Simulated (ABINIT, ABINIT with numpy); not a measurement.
# Zero-point renormalisation of the gap of SiC (scaled on purpose to 0.96 of the tabulated volume) by perturbation theory, part 2 of 2

How far do phonons shift the band edges of SiC (scaled on purpose to 0.96 of the tabulated volume), and how fast does the sum over wavevectors converge?

ABINIT 10.8.3; DFT PBE, scalar-relativistic, plane waves, PseudoDojo norm-conserving pseudopotentials.

So far. Step 9 (Self-energy, k-mesh 24×24×24, fine mesh 24×24×24): On the mass shell the zero-point shift moves by +3 meV from the mesh before.

### Step 10. Self-energy on 24×24×24, no Fröhlich term, k-mesh 24×24×24, fine mesh 24×24×24

Input file eph_q24-nofrohl.abi:

```
# electron-phonon self-energy
optdriver 7
eph_task 4
getddb_filepath "merged_DDB"
getdvdb_filepath "merged_DVDB"
getwfk_filepath "nscf24_14o_WFK"
getpot_filepath "gso_POT"
ddb_ngqpt 4 4 4
eph_ngqpt_fine 24 24 24
eph_stern 1
eph_intmeth 1
zcut 0.01 eV
tmesh 0.0 100.0 9
gw_qprange 0
symsigma 1
eph_frohl_ntheta 0
nfreqsp 241
freqspmax 2.4 eV
prtphdos 0
mixprec 1
boxcutmin 1.1
tolwfr 1.0d-14

# basis, mesh and filling
ecut 41.0
ngkpt 24 24 24
nshiftk 1
shiftk 0.0 0.0 0.0
istwfk *1
occopt 1
nband 14
nstep 100
diemac 9.0
prtebands 0
prtgsr 0

# cell and atoms
acell 3*1.0 Angstrom
rprim 
    -2.149550444 0.0 2.149550444
    0.0 2.149550444 2.149550444
    -2.149550444 2.149550444 0.0
ntypat 2
znucl 14 6
natom 2
typat 1 2
xred 
    0.0 0.0 0.0
    0.25 0.25 0.25
pp_dirpath "./pseudo"
pseudos "Si.upf, C.upf"
```

Command:

```sh
OMP_NUM_THREADS=1 mpirun -n 5 abinit eph_q24-nofrohl.abi > eph_q24-nofrohl.log
```

Wall time 66 s (5 MPI ranks of Intel Xeon at 2.80GHz (Skylake/Cascade Lake), shared host); peak memory 0.25 GiB; 5.5 min of CPU time.

Numbers from this step:

| Property | Result |
| --- | --- |
| zero-point shift, linearised | -125 meV |
| zero-point shift on the mass shell | -150 meV |
| valence shift | 102 meV, on the mass shell, 0 K |
| conduction shift | -48 meV, on the mass shell, 0 K |
| gap shift at 300 K | -177 meV |

Bands 1 to 4 are filled. Self energy, by row:

```
T (K)   k1   k2  k3  band  E_KS (eV)  E_QP (eV)  E_QP - E_KS (eV)  Re Sigma(E_KS) (eV)  Im Sigma(E_KS) (eV)      Z  Fan-Migdal (eV)  Debye-Waller (eV)
    0    0    0   0     2      7.245      7.326             0.081                0.102               -0.003    0.8            -1.32              1.421
    0    0    0   0     3      7.245      7.326             0.081                0.102               -0.003    0.8            -1.32              1.421
    0    0    0   0     4      7.245      7.326             0.081                0.102               -0.003    0.8            -1.32              1.421
    0    0    0   0     5      13.95      13.85            -0.098               -0.129               -0.052  0.757           -0.382              0.252
  300    0    0   0     2      7.245      7.341             0.096                0.121               -0.006  0.792           -1.808              1.929
  300    0    0   0     3      7.245      7.341             0.096                0.121               -0.006  0.792           -1.808              1.929
  300    0    0   0     4      7.245      7.341             0.096                0.121               -0.006  0.792           -1.808              1.929
  300    0    0   0     5      13.95      13.84            -0.106               -0.157                -0.07   0.68           -0.499              0.342
  600    0    0   0     2      7.245       7.39             0.145                0.171               -0.019  0.847           -2.823              2.994
  600    0    0   0     3      7.245       7.39             0.145                0.171               -0.019  0.847           -2.823              2.994
  600    0    0   0     4      7.245       7.39             0.145                0.171               -0.019  0.847           -2.823              2.994
  600    0    0   0     5      13.95      13.81            -0.138               -0.222               -0.116   0.62           -0.754              0.531
    0  0.5  0.5   0     3      3.973      3.987             0.014                0.027               -0.072  0.512           -0.847              0.874
    0  0.5  0.5   0     4      3.973      3.987             0.014                0.027               -0.072  0.512           -0.847              0.874
    0  0.5  0.5   0     5      8.569      8.525            -0.044               -0.048               -0.001  0.928           -0.118               0.07
  300  0.5  0.5   0     3      3.973      3.989             0.016                 0.03               -0.087  0.529           -1.159               1.19
  300  0.5  0.5   0     4      3.973      3.989             0.016                 0.03               -0.087  0.529           -1.159               1.19
  300  0.5  0.5   0     5      8.569      8.518            -0.051               -0.056               -0.001  0.907           -0.161              0.106
  600  0.5  0.5   0     3      3.973      3.992             0.019                0.035               -0.127  0.535           -1.816               1.85
  600  0.5  0.5   0     4      3.973      3.992             0.019                0.035               -0.127  0.535           -1.816               1.85
  600  0.5  0.5   0     5      8.569      8.503            -0.065               -0.084               -0.006  0.776           -0.259              0.175
```

Non-adiabatic Allen-Heine-Cardona theory, fixed cell. Shift of the fundamental gap, on the mass shell against temperature:

```csv
temperature (K),"shift of the fundamental gap, on the mass shell (meV)"
0,-150
100,-151
200,-160
300,-177
400,-200
500,-226
600,-255
700,-287
800,-320
```

This run: without the analytic Froehlich term at the zone centre.

The two runs compared:

```csv
quantity,this run,reference run on the same mesh,difference
zero-point shift on the mass shell (meV),-150,-174,24
"valence shift (meV, on the mass shell, 0 K)",102,114,-12
"conduction shift (meV, on the mass shell, 0 K)",-48,-60,12
gap shift at 300 K (meV),-177,-202,25
```

The two runs differ clearly in the conduction shift: -48 meV, on the mass shell, 0 K against -60 meV, on the mass shell, 0 K.

### Step 11. Convergence with the mesh

This step: DFT PBE, scalar-relativistic, plane waves, PseudoDojo norm-conserving pseudopotentials (ABINIT with numpy post-processing).

Hardware: a CPU of Intel Xeon at 2.80GHz (Skylake/Cascade Lake), shared host.

Fundamental gap on each mesh; potentials interpolated from the coarse mesh. Series, by row:

```csv
mesh of the sum,Kohn-Sham gap (eV),"zero-point shift, linearised quasiparticle equation (meV)",zero-point shift on the mass shell (meV),the same without the Froehlich term at the zone centre (meV),shift at 300 K on the mass shell (meV),CPU time with the phonons (s)
4x4x4,1.324,-209,-281,-147,-297,8185
8x8x8,1.324,-176,-199,-125,-222,8241
16x16x16,1.324,-153,-177,-139,-202,8516
24x24x24,1.324,-147,-174,-150,-202,9121
```

### Step 12. Summary of results

```yaml
kohn_sham_gap: 1.32 eV
zero_point_shift_of_the_gap_4x4x4_wavevectors: -281 meV on the mass shell, -209 meV linearised
zero_point_shift_of_the_gap_8x8x8_wavevectors: -199 meV on the mass shell, -176 meV linearised
zero_point_shift_of_the_gap_16x16x16_wavevectors: -177 meV on the mass shell, -153 meV linearised
zero_point_shift_of_the_gap_24x24x24_wavevectors: -174 meV on the mass shell, -147 meV linearised
shift_at_300_k_densest_mesh: -202 meV
```

What this shows: Zero-point motion shifts the gap of SiC (scaled on purpose to 0.96 of the tabulated volume) by -174 meV on the densest mesh, 13 % of the Kohn–Sham gap, and heating to 300 K adds -28 meV. The cell is of space group F-43m, at a pressure of 13 GPa at this level. On the densest mesh the valence top moves by +114 meV and the conduction bottom by -60 meV at 0 K. The last refinement of the mesh changed the shift by +3 meV, which is small against the shift. The Fröhlich pole makes the plain sum converge as a + b/N at large N. The last two meshes, N = 16 and 24, extrapolate to a = -172 meV, against -174 meV with the analytic term on the densest mesh; coarser meshes do not yet follow the law. Without the analytic Fröhlich term at the zone centre the densest mesh gives -150 meV against -174 meV with it. The difference is the size of the analytic term on this mesh. Thermal expansion and anharmonic terms are left out, and cutoffs and meshes are modest. On the mass shell means the self-energy taken at the Kohn–Sham level; linearised means that value times the weight Z.

[Launcher and loader lines and one remark on files are left out of these logs.]

[Logs are printed without paths, hosts, clocks, repeated set-up lines and the standing remarks that a program may print on its own settings, such as how far it seeks lower states.]

[Hosts, paths, dates, database ids (printed as entryN), source tags and the programs' standing remarks are cut or masked in the printed files.]
